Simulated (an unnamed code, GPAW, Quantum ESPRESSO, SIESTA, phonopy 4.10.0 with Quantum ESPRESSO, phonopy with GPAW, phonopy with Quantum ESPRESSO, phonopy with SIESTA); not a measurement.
# NiTe2 (Melonite): zone-centre modes from displaced atoms

Wanted: relaxed cell and Γ modes of NiTe2 (Melonite), from more than one program.

Program: Quantum ESPRESSO 7.5. Level of theory: DFT LDA, plane waves, GBRV ultrasoft pseudopotentials (first level). Results are calculated unless marked as measured.

The database entry behind the starting cell differs from later determinations by our own check (c about 0.7 % long), so it need not match the best structure at ambient conditions.

### 1. Set-up

Symmetry: P-3m1, No. 164, trigonal system. Conventional cell: a = 3.861 Å, b = 3.861 Å, c = 5.297 Å, α = 90.00°, β = 90.00°, γ = 120.00°. Ni has 6 Te at 2.59 Å nearest. Nearest to Te lie 3 Ni at 2.59 Å. Farther neighbours and most contacts between anions are not listed.

### 2. A first look

A cheap run with smearing and empty bands tells whether the crystal has a gap, which sets the smearing width and the k meshes later on.

This step: DFT LDA, scalar-relativistic, plane waves, PAW; PAW set soft_1 (unnamed code).

input.yaml reads:

```yaml
crystal:
  lattice:
    - [3.861, 0.0, 0.0]
    - [-1.9305, 3.343724084, 0.0]
    - [0.0, 0.0, 5.297]
  atoms:
    - { symbol: Ni, position: [0.0, 0.0, 0.0] }
    - { symbol: Te, position: [0.3333333333, 0.6666666667, 0.25] }
    - { symbol: Te, position: [0.6666666667, 0.3333333333, 0.75] }
kpoints:
  mp_grid: { grid: [6, 6, 4] }
hamiltonian:
  xc: lda
  pseudopotentials: { kind: paw, paw: { folder: soft_1 }, xc_functional: pbe }
scf:
  occupations: { method: gaussian, width: 0.1 }
output:
  forces: true
  stress: true
  eigenvalues: true
```

The run is started by

```sh
> dft run input.yaml --threads 4 --pin off --max-ram 9216MiB --backend cpu --events-out ev --progress --plain --runs-dir out
```

Numbers of over 12 decimals in the logs are rounded to 6 here.

The program printed:

```text
Engine: dft, x86_64-unknown-linux-gnu
Pseudopotentials: kind: paw
Pseudopotential: Ni, paw, valence charge 18, recommended cutoff 420 eV (normal), soft_1/Ni.paw
Pseudopotential: Te, paw, valence charge 16, recommended cutoff 420 eV (normal), soft_1/Te.paw
Functional definition: SPW92
  exchange = slater_x
  correlation = pw_c
Crystal: 3 atoms, lattice volume = 68.385 Å³
Basis set: ecut = 420 eV, 1325 PW (Γ)
Bands: 30, of which v1, the nominal top of the filled ones, is band 25 counted from 1 (24 counted from 0)
Symmetry: 12 space group operations
Space group: P-3m1 (ITA 164), of the structure as read, at distance tolerance 4.1e-5 Å
k-points: 24 of 144
Non-local potential: Ni, projectors of the file, l = 0: 3, l = 1: 2, l = 2: 3, l = 3: 1
Non-local potential: Te, projectors of the file, l = 0: 2, l = 1: 2, l = 2: 2, l = 3: 1
[...]
E_closure    = 0.000000  (closes the sum)
  Σ components = -19428.673957   (vs F -19428.673957, Δ=0.00e0)
--- Forces (eV/Å), atoms counted from 1 ---
  atom   1  Ni     0.00000000     0.00000000     0.00000000
  atom   2  Te    -0.00000000     0.00000000    -0.44827953
  atom   3  Te     0.00000000    -0.00000000     0.44827953
  max |Σ_I F_I| component: 9.25e-18 eV/Å
--- Stress (GPa, compression-positive) ---
       -5.427116       0.000000      -0.000000
        0.000000      -5.427116       0.000000
       -0.000000       0.000000      -5.748390
  P = ⅓ Tr σ = -5.5342 GPa (-55.342 kbar)
--- Band table (eV; the first three rows and the last of 24) ---
  k-point 0: bands = [... 21 lower, 10.2513, 12.1808, 12.1808, 12.8211, 12.8211, 14.1485, 15.4930, 17.2270, ... 1 higher]
  k-point 1: bands = [... 21 lower, 10.2428, 11.8506, 11.8506, 12.7459, 13.2293, 13.2293, 15.8704, 17.7118, ... 1 higher]
  k-point 2: bands = [... 21 lower, 10.0734, 11.1064, 11.6327, 11.6327, 13.5423, 13.5423, 16.5341, 17.3564, ... 1 higher]
  k-point 23: bands = [... 21 lower, 9.3784, 9.9381, 10.2171, 10.2171, 13.9429, 13.9429, 18.6933, 18.6933, ... 1 higher]
[key lines of the parts left out:]
SCF converged after 14 iterations
Free energy (F): -19428.673957 eV
Fermi energy:    11.905673 eV
```

Elapsed: 8.1 s, on 4 threads of Intel Xeon at 2.70GHz, shared host; peak memory 0.39 GiB; 4.5 s of CPU time.

Worked out from the results:

| Property | Result |
| --- | --- |
| pressure | -5.534 GPa |
| volume per atom | 22.79 Å³ |
| gap on the k-mesh | 0 eV |

No gap opens on this mesh, so smearing is kept; the start stands at -5.5 GPa.

### 3. Relaxing the cell, Quantum ESPRESSO LDA

A level has its own equilibrium cell, which is sought here; levels that aren't relaxed below take the first one's cell. Plane waves with GBRV ultrasoft potentials: the basis doesn't move with the atoms and converges with the cutoff.

This step: DFT LDA, plane waves, GBRV ultrasoft pseudopotentials (Quantum ESPRESSO 7.5).

relax.py reads:

```python
import os
import numpy as np
from ase.io import read, write
from ase.calculators.espresso import Espresso, EspressoProfile
from ase.constraints import FixSymmetry
from ase.optimize import BFGS
from ase.filters import FrechetCellFilter

def calculator(label):
    return Espresso(profile=EspressoProfile(command='mpirun -n 4 pw.x -nk 4', pseudo_dir=os.path.abspath('pseudo')), directory=label,
                    pseudopotentials={'Ni': 'Ni.upf', 'Te': 'Te.upf'}, kpts=(12, 12, 8),
                    input_data=dict(ecutwfc=61.0, ecutrho=366.0, occupations='smearing', smearing='fd', degauss=0.00735, conv_thr=1e-10,
                                    mixing_beta=0.7, electron_maxstep=200, tprnfor=True, tstress=True, disk_io='none'))

atoms = read('POSCAR')
atoms.set_constraint(FixSymmetry(atoms, symprec=1e-3))
atoms.calc = calculator('relax')
opt = BFGS(FrechetCellFilter(atoms), trajectory='relax.traj')
if not opt.run(fmax=0.002, steps=80):
    raise RuntimeError('relaxation not converged')
print('cell', atoms.cell.cellpar().round(4), 'volume per atom', round(atoms.get_volume() / len(atoms), 4))
```

POSCAR reads:

```
Ni Te
 1.0000000000000000
     3.8610000000000002    0.0000000000000000    0.0000000000000000
    -1.9305000000000001    3.3437240840000002    0.0000000000000000
     0.0000000000000000    0.0000000000000000    5.2969999999999997
 Ni  Te 
   1   2
Direct
  0.0000000000000000  0.0000000000000000  0.0000000000000000
  0.3333333333000000  0.6666666667000000  0.2500000000000000
  0.6666666667000000  0.3333333333000000  0.7499999999999999
```

The run is started by

```sh
> python relax.py
```

The program printed:

```text
[banners, grids, parts of the stress and lines that vanish by symmetry left out]
[clock times left out]
Step          Energy          fmax
BFGS:    0    -5392.372975        0.643097
BFGS:    1    -5392.388821        0.532030
BFGS:    2    -5392.414402        0.207419
BFGS:    3    -5392.415589        0.169840
[...]
BFGS:   12    -5392.425338        0.002580
BFGS:   13    -5392.425339        0.000295
cell [  3.8178   3.8178   5.0982  90.      90.     120.    ] volume per atom 21.4515
```

Step by step:

```csv
step,energy less that of the first step (eV),largest force (eV/Å),volume (Å³)
1,0.0000,0.2465,68.38
2,-0.0158,0.1571,67.79
3,-0.0414,0.2106,65.49
4,-0.0426,0.1725,65.56
5,-0.0472,0.0313,65.37
6,-0.0496,0.0448,64.87
7,-0.0503,0.0481,64.50
8,-0.0506,0.0287,64.35
9,-0.0510,0.0035,64.25
10,-0.0516,0.0227,64.17
11,-0.0521,0.0271,64.21
12,-0.0523,0.0119,64.30
13,-0.0524,0.0020,64.35
14,-0.0524,0.0001,64.35
```

```csv
"conventional cell, symmetrised",before,after,change
a (Å),3.861,3.818,-1.1 %
b (Å),3.861,3.818,-1.1 %
c (Å),5.297,5.098,-3.8 %
volume (Å³/atom),22.79,21.45,-5.9 %
```

The atoms that moved most (Å, as changes of fractional coordinates times the final cell):

```csv
atom,dx,dy,dz,length
Te2,0.000,0.000,0.023,0.023
Te3,0.000,0.000,-0.023,0.023
```

Final coordinates:

```
Ni Te
1.0
     3.81784    0.00000    0.00000
    -1.90892    3.30635    0.00000
     0.00000    0.00000    5.09816
Ni Te
1 2
Direct
  0.00000 0.00000 0.00000
  0.33333 0.66667 0.25447
  0.66667 0.33333 0.74553
```

Worked out from the results:

```
volume per atom : 21.45 Å³
```

The cutoff is raised for this step, since the stress converges more slowly than the forces and a low one would shrink the cell.

### 4. Displaced cells, Quantum ESPRESSO LDA (own cell)

At the zone centre all cells move alike, so single atoms of the unit cell are moved, by 0.02 Å along the few directions that symmetry leaves unlike.

forces.py reads:

```python
import os
import numpy as np
from ase.io import read, write
from ase.calculators.espresso import Espresso, EspressoProfile
from glob import glob

def calculator(label):
    return Espresso(profile=EspressoProfile(command='mpirun -n 4 pw.x -nk 4', pseudo_dir=os.path.abspath('pseudo')), directory=label,
                    pseudopotentials={'Ni': 'Ni.upf', 'Te': 'Te.upf'}, kpts=(12, 12, 8),
                    input_data=dict(ecutwfc=45.0, ecutrho=270.0, occupations='smearing', smearing='fd', degauss=0.00735, conv_thr=1e-10,
                                    mixing_beta=0.7, electron_maxstep=200, tprnfor=True, tstress=False, disk_io='none'))

forces = []
for name in sorted(glob('POSCAR-*')):
    atoms = read(name, format='vasp')
    atoms.calc = calculator(name.replace('POSCAR', 'disp'))
    forces.append(atoms.get_forces())
    print(name, 'energy', round(atoms.get_potential_energy(), 6), 'eV  largest force', round(float(abs(forces[-1]).max()), 5), 'eV/A', flush=True)
np.save('forces.npy', np.array(forces))
```

POSCAR reads:

```
Ni Te
 1.0000000000000000
     3.8178415923645268    0.0000000000000000    0.0000000000000000
    -1.9089207961822634    3.3063478066125134    0.0000000000000000
     0.0000000000000000    0.0000000000000000    5.0981594000000001
 Ni  Te 
   1   2
Direct
  0.0000000000000000  0.0000000000000000  0.0000000000000000
  0.3333333333333333  0.6666666666666665  0.2544716000000000
  0.6666666666666666  0.3333333333333333  0.7455284000000000
```

displace.py reads:

```python
import phonopy
from phonopy.interface.calculator import read_crystal_structure, write_supercells_with_displacements

cell, info = read_crystal_structure('POSCAR', interface_mode='vasp')
ph = phonopy.Phonopy(cell, supercell_matrix=[1, 1, 1], primitive_matrix='P')
ph.generate_displacements(distance=0.02)
write_supercells_with_displacements('vasp', ph.supercell, ph.supercells_with_displacements)
ph.save('phonopy_disp.yaml')
print(len(ph.supercells_with_displacements), 'displaced supercells of', len(ph.supercell), 'atoms')
```

The run is started by

```sh
> python displace.py
> python forces.py
```

The program printed:

```text
POSCAR-001 energy -5392.417214 eV  largest force 0.12921 eV/A
POSCAR-002 energy -5392.417708 eV  largest force 0.11442 eV/A
POSCAR-003 energy -5392.417635 eV  largest force 0.12025 eV/A
```

The largest force components lie between 0.11 and 0.13 eV/Å. The forces are taken at 45 Ry, well under the cutoff of the relaxation, so they carry a larger basis error.

### 5. From forces to phonons, Quantum ESPRESSO LDA (own cell)

Forces over shifts give the constants, symmetry fills in the rest, and the drift of the forces is removed so that the acoustic modes vanish at Γ.

phonons.py reads:

```python
import numpy as np
import phonopy

ph = phonopy.load('phonopy_disp.yaml', produce_fc=False, is_nac=False)
f = np.load('forces.npy')
ph.forces = f - f.mean(axis=1, keepdims=True)
ph.produce_force_constants()
ph.symmetrize_force_constants()
ph.run_qpoints([[0, 0, 0]])
print('THz', np.round(ph.qpoints.frequencies[0], 3))
ph.set_irreps([0, 0, 0], degeneracy_tolerance=0.05)
ph.show_irreps()
```

The run is started by

```sh
> python phonons.py
```

The program printed:

```text
THz [-0.     0.     0.     2.767  2.767  4.509  6.431  6.955  6.955]

-------------------------------
  Irreducible representations
-------------------------------
q-point: [0. 0. 0.]
Point group: -3m
Point group at q-point: -3m

Original rotation matrices:

     1         2         3         4         5         6
 --------  --------  --------  --------  --------  --------
  1  0  0  -1  0  0   0 -1  0   0  1  0  -1  1  0   1 -1  0
  0  1  0   0 -1  0   1 -1  0  -1  1  0  -1  0  0   1  0  0
  0  0  1   0  0 -1   0  0  1   0  0 -1   0  0  1   0  0 -1

     7         8         9        10        11        12
 --------  --------  --------  --------  --------  --------
  0  1  0   0 -1  0   1 -1  0  -1  1  0  -1  0  0   1  0  0
  1  0  0  -1  0  0   0 -1  0   0  1  0  -1  1  0   1 -1  0
  0  0 -1   0  0  1   0  0 -1   0  0  1   0  0 -1   0  0  1

Transformation matrix:

 1.000  0.000  0.000
 0.000  1.000  0.000
 0.000  0.000  1.000

Rotation matrices after transformation matrix:

     E         i        C3        S6        C3        S6
 --------  --------  --------  --------  --------  --------
  1  0  0  -1  0  0   0 -1  0   0  1  0  -1  1  0   1 -1  0
  0  1  0   0 -1  0   1 -1  0  -1  1  0  -1  0  0   1  0  0
  0  0  1   0  0 -1   0  0  1   0  0 -1   0  0  1   0  0 -1

    C2'       sgd       C2'       sgd       C2'       sgd
 --------  --------  --------  --------  --------  --------
  0  1  0   0 -1  0   1 -1  0  -1  1  0  -1  0  0   1  0  0
  1  0  0  -1  0  0   0 -1  0   0  1  0  -1  1  0   1 -1  0
  0  0 -1   0  0  1   0  0 -1   0  0  1   0  0 -1   0  0  1

Character table:

  1 (  -0.000): Not found. Try adjusting tolerance value in IRREPS.
    ( 3,   0.0) ( 3, 180.0) ( 0,   0.0) ( 0,   0.0) ( 0,   0.0) ( 0,   0.0)
    ( 1, 180.0) ( 1,   0.0) ( 1, 180.0) ( 1,   0.0) ( 1, 180.0) ( 1,   0.0)

  4 (   2.767): Eg
    ( 2,   0.0) ( 2,   0.0) ( 1, 180.0) ( 1, 180.0) ( 1, 180.0) ( 1, 180.0)
    ( 0,   0.0) ( 0,   0.0) ( 0,   0.0) ( 0,   0.0) ( 0,   0.0) ( 0,   0.0)

  6 (   4.509): A1g
    ( 1,   0.0) ( 1,   0.0) ( 1,   0.0) ( 1,   0.0) ( 1,   0.0) ( 1,   0.0)
    ( 1,   0.0) ( 1,   0.0) ( 1,   0.0) ( 1,   0.0) ( 1,   0.0) ( 1,   0.0)

  7 (   6.431): A2u
    ( 1,   0.0) ( 1, 180.0) ( 1,   0.0) ( 1, 180.0) ( 1,   0.0) ( 1, 180.0)
    ( 1, 180.0) ( 1,   0.0) ( 1, 180.0) ( 1,   0.0) ( 1, 180.0) ( 1,   0.0)

  8 (   6.955): Eu
    ( 2,   0.0) ( 2, 180.0) ( 1, 180.0) ( 1,   0.0) ( 1, 180.0) ( 1,   0.0)
    ( 0,   0.0) ( 0,   0.0) ( 0,   0.0) ( 0,   0.0) ( 0,   0.0) ( 0,   0.0)
```

Worked out from the results:

```yaml
highest_optical_zone_centre_mode_no_lo_to_term: 232 cm⁻¹
lowest_optical_zone_centre_mode: 92.31 cm⁻¹
```

No LO-TO term; unit eigenvectors of the mass-weighted matrix. Modes at Γ, with each element's share of the kinetic energy:

```csv
mode,frequency (cm⁻¹),Ni %,Te %
1,0.0,19,81
2,0.0,19,81
3,0.0,19,81
4,92.3,0,100
5,92.3,0,100
6,150.4,0,100
7,214.5,81,19
8,232.0,81,19
9,232.0,81,19
```

Displacements in mode 4 (92.3 cm⁻¹), the largest set to 1:
```
Ni1  0.00  0.00  0.00
Te2 -0.55 -1.00  0.00
Te3  0.55  1.00  0.00
```

Displacements in mode 9 (232.0 cm⁻¹), the largest set to 1:
```
Ni1  0.00  1.00  0.00
Te2  0.00 -0.23  0.00
Te3  0.00 -0.23  0.00
```

The lowest optical mode at Γ lies at 92 cm⁻¹.

### 6. The level's own cell, GPAW LDA

A level has its own equilibrium cell, which is sought here; levels that aren't relaxed below take the first one's cell. Plane waves don't move with the atoms and converge with the cutoff; the PAW setups add fixed atomic parts.

This step: DFT LDA, scalar-relativistic, plane waves, GPAW PAW setups (GPAW 26.7.0).

relax.py reads:

```python
import os
import numpy as np
from ase.io import read, write
from gpaw import GPAW, PW, FermiDirac
from ase.constraints import FixSymmetry
from ase.optimize import BFGS
from ase.filters import FrechetCellFilter

def calculator(label):
    return GPAW(mode=PW(650), xc='LDA', kpts={'size': (12, 12, 8), 'gamma': True}, occupations=FermiDirac(0.1),
                convergence={'forces': 1e-4, 'density': 1e-7}, maxiter=200, txt=label + '.txt')

atoms = read('POSCAR')
atoms.set_constraint(FixSymmetry(atoms, symprec=1e-3))
atoms.calc = calculator('relax')
opt = BFGS(FrechetCellFilter(atoms), trajectory='relax.traj')
if not opt.run(fmax=0.002, steps=80):
    raise RuntimeError('relaxation not converged')
print('cell', atoms.cell.cellpar().round(4), 'volume per atom', round(atoms.get_volume() / len(atoms), 4))
```

POSCAR is that of step 4.

The run is started by

```sh
> mpirun -n 4 gpaw python relax.py
```

The program printed:

```text
[clock times left out]
Step          Energy          fmax
BFGS:    0      -17.094304        0.273675
BFGS:    1      -17.098147        0.212087
BFGS:    2      -17.103300        0.027609
BFGS:    3      -17.103322        0.019242
BFGS:    4      -17.103343        0.015498
BFGS:    5      -17.103385        0.013427
[...]
BFGS:   10      -17.103434        0.006828
BFGS:   11      -17.103439        0.003158
BFGS:   12      -17.103440        0.000905
cell [  3.7927   3.7927   5.0905  90.      90.     120.    ] volume per atom 21.1385
cell [  3.7927   3.7927   5.0905  90.      90.     120.    ] volume per atom 21.1385
cell [  3.7927   3.7927   5.0905  90.      90.     120.    ] volume per atom 21.1385
cell [  3.7927   3.7927   5.0905  90.      90.     120.    ] volume per atom 21.1385
```

Step by step:

```csv
step,energy less that of the first step (eV),largest force (eV/Å),volume (Å³)
1,0.0000,0.2304,64.35
2,-0.0038,0.1742,64.12
3,-0.0090,0.0148,63.37
4,-0.0090,0.0062,63.39
5,-0.0090,0.0001,63.40
6,-0.0091,0.0100,63.40
7,-0.0091,0.0119,63.38
8,-0.0091,0.0087,63.36
9,-0.0091,0.0056,63.36
10,-0.0091,0.0017,63.36
11,-0.0091,0.0018,63.38
12,-0.0091,0.0024,63.40
13,-0.0091,0.0009,63.42
```

```csv
"conventional cell, symmetrised",before,after,change
a (Å),3.818,3.793,-0.7 %
b (Å),3.818,3.793,-0.7 %
c (Å),5.098,5.090,-0.2 %
volume (Å³/atom),21.45,21.14,-1.5 %
```

The atoms that moved most (Å, as changes of fractional coordinates times the final cell):

```csv
atom,dx,dy,dz,length
Te2,0.000,0.000,-0.014,0.014
Te3,0.000,0.000,0.014,0.014
```

The relaxed structure:

```xyz
3
Lattice="3.7927 0.0000 0.0000 -1.8964 3.2846 0.0000 0.0000 0.0000 5.0905" Properties=species:S:1:pos:R:3 pbc="T T T"
Ni    0.0000    0.0000    0.0000
Te    0.0000    2.1897    1.2817
Te    1.8964    1.0949    3.8087
```

Worked out from the results:

```yaml
volume_per_atom: 21.14 Å³
```

Its volume is 1.5 % below that of the first level. The cutoff is raised for this step, since the stress converges more slowly than the forces and a low one would shrink the cell.

### 7. Forces on displaced atoms, GPAW LDA (own cell)

forces.py reads:

```python
import os
import numpy as np
from ase.io import read, write
from gpaw import GPAW, PW, FermiDirac
from glob import glob
from ase.parallel import parprint, world

def calculator(label):
    return GPAW(mode=PW(600), xc='LDA', kpts={'size': (12, 12, 8), 'gamma': True}, occupations=FermiDirac(0.1),
                convergence={'forces': 1e-4, 'density': 1e-7}, maxiter=200, txt=label + '.txt')

forces = []
for name in sorted(glob('POSCAR-*')):
    atoms = read(name, format='vasp')
    atoms.calc = calculator(name.replace('POSCAR', 'disp'))
    forces.append(atoms.get_forces())
    parprint(name, 'energy', round(atoms.get_potential_energy(), 6), 'eV  largest force', round(float(abs(forces[-1]).max()), 5), 'eV/A', flush=True)
if world.rank == 0:
    np.save('forces.npy', np.array(forces))
```

POSCAR reads:

```
Ni Te
 1.0000000000000000
     3.7927426337083401    0.0000000000000000    0.0000000000000000
    -1.8963713168541705    3.2846114708077208    0.0000000000000000
     0.0000000000000000    0.0000000000000000    5.0904644000000001
 Ni  Te 
   1   2
Direct
  0.0000000000000000  0.0000000000000000  0.0000000000000000
  0.3333333333333333  0.6666666666666666  0.2517876000000000
  0.6666666666666666  0.3333333333333333  0.7482124000000000
```

displace.py is that of step 4.

The run is started by

```sh
> python displace.py
> mpirun -n 4 gpaw python forces.py
```

The program printed:

```text
POSCAR-001 energy -17.075924 eV  largest force 0.12976 eV/A
POSCAR-002 energy -17.076262 eV  largest force 0.11616 eV/A
POSCAR-003 energy -17.076485 eV  largest force 0.12233 eV/A
```

Numbers from this step:

* net force left over, by displaced cell: 0, 0, 0 eV/Å

The largest force components lie between 0.12 and 0.13 eV/Å.

[end of part 1 of 2]

[Host names and launcher messages were left out of these logs when they were recorded.]

[Logs are printed without paths, hosts, clocks, repeated set-up lines and the standing remarks that a program may print on its own settings, such as how far it seeks lower states.]

[Hosts, paths, dates, database ids (printed as entryN), source tags and the programs' standing remarks are cut or masked in the printed files.]
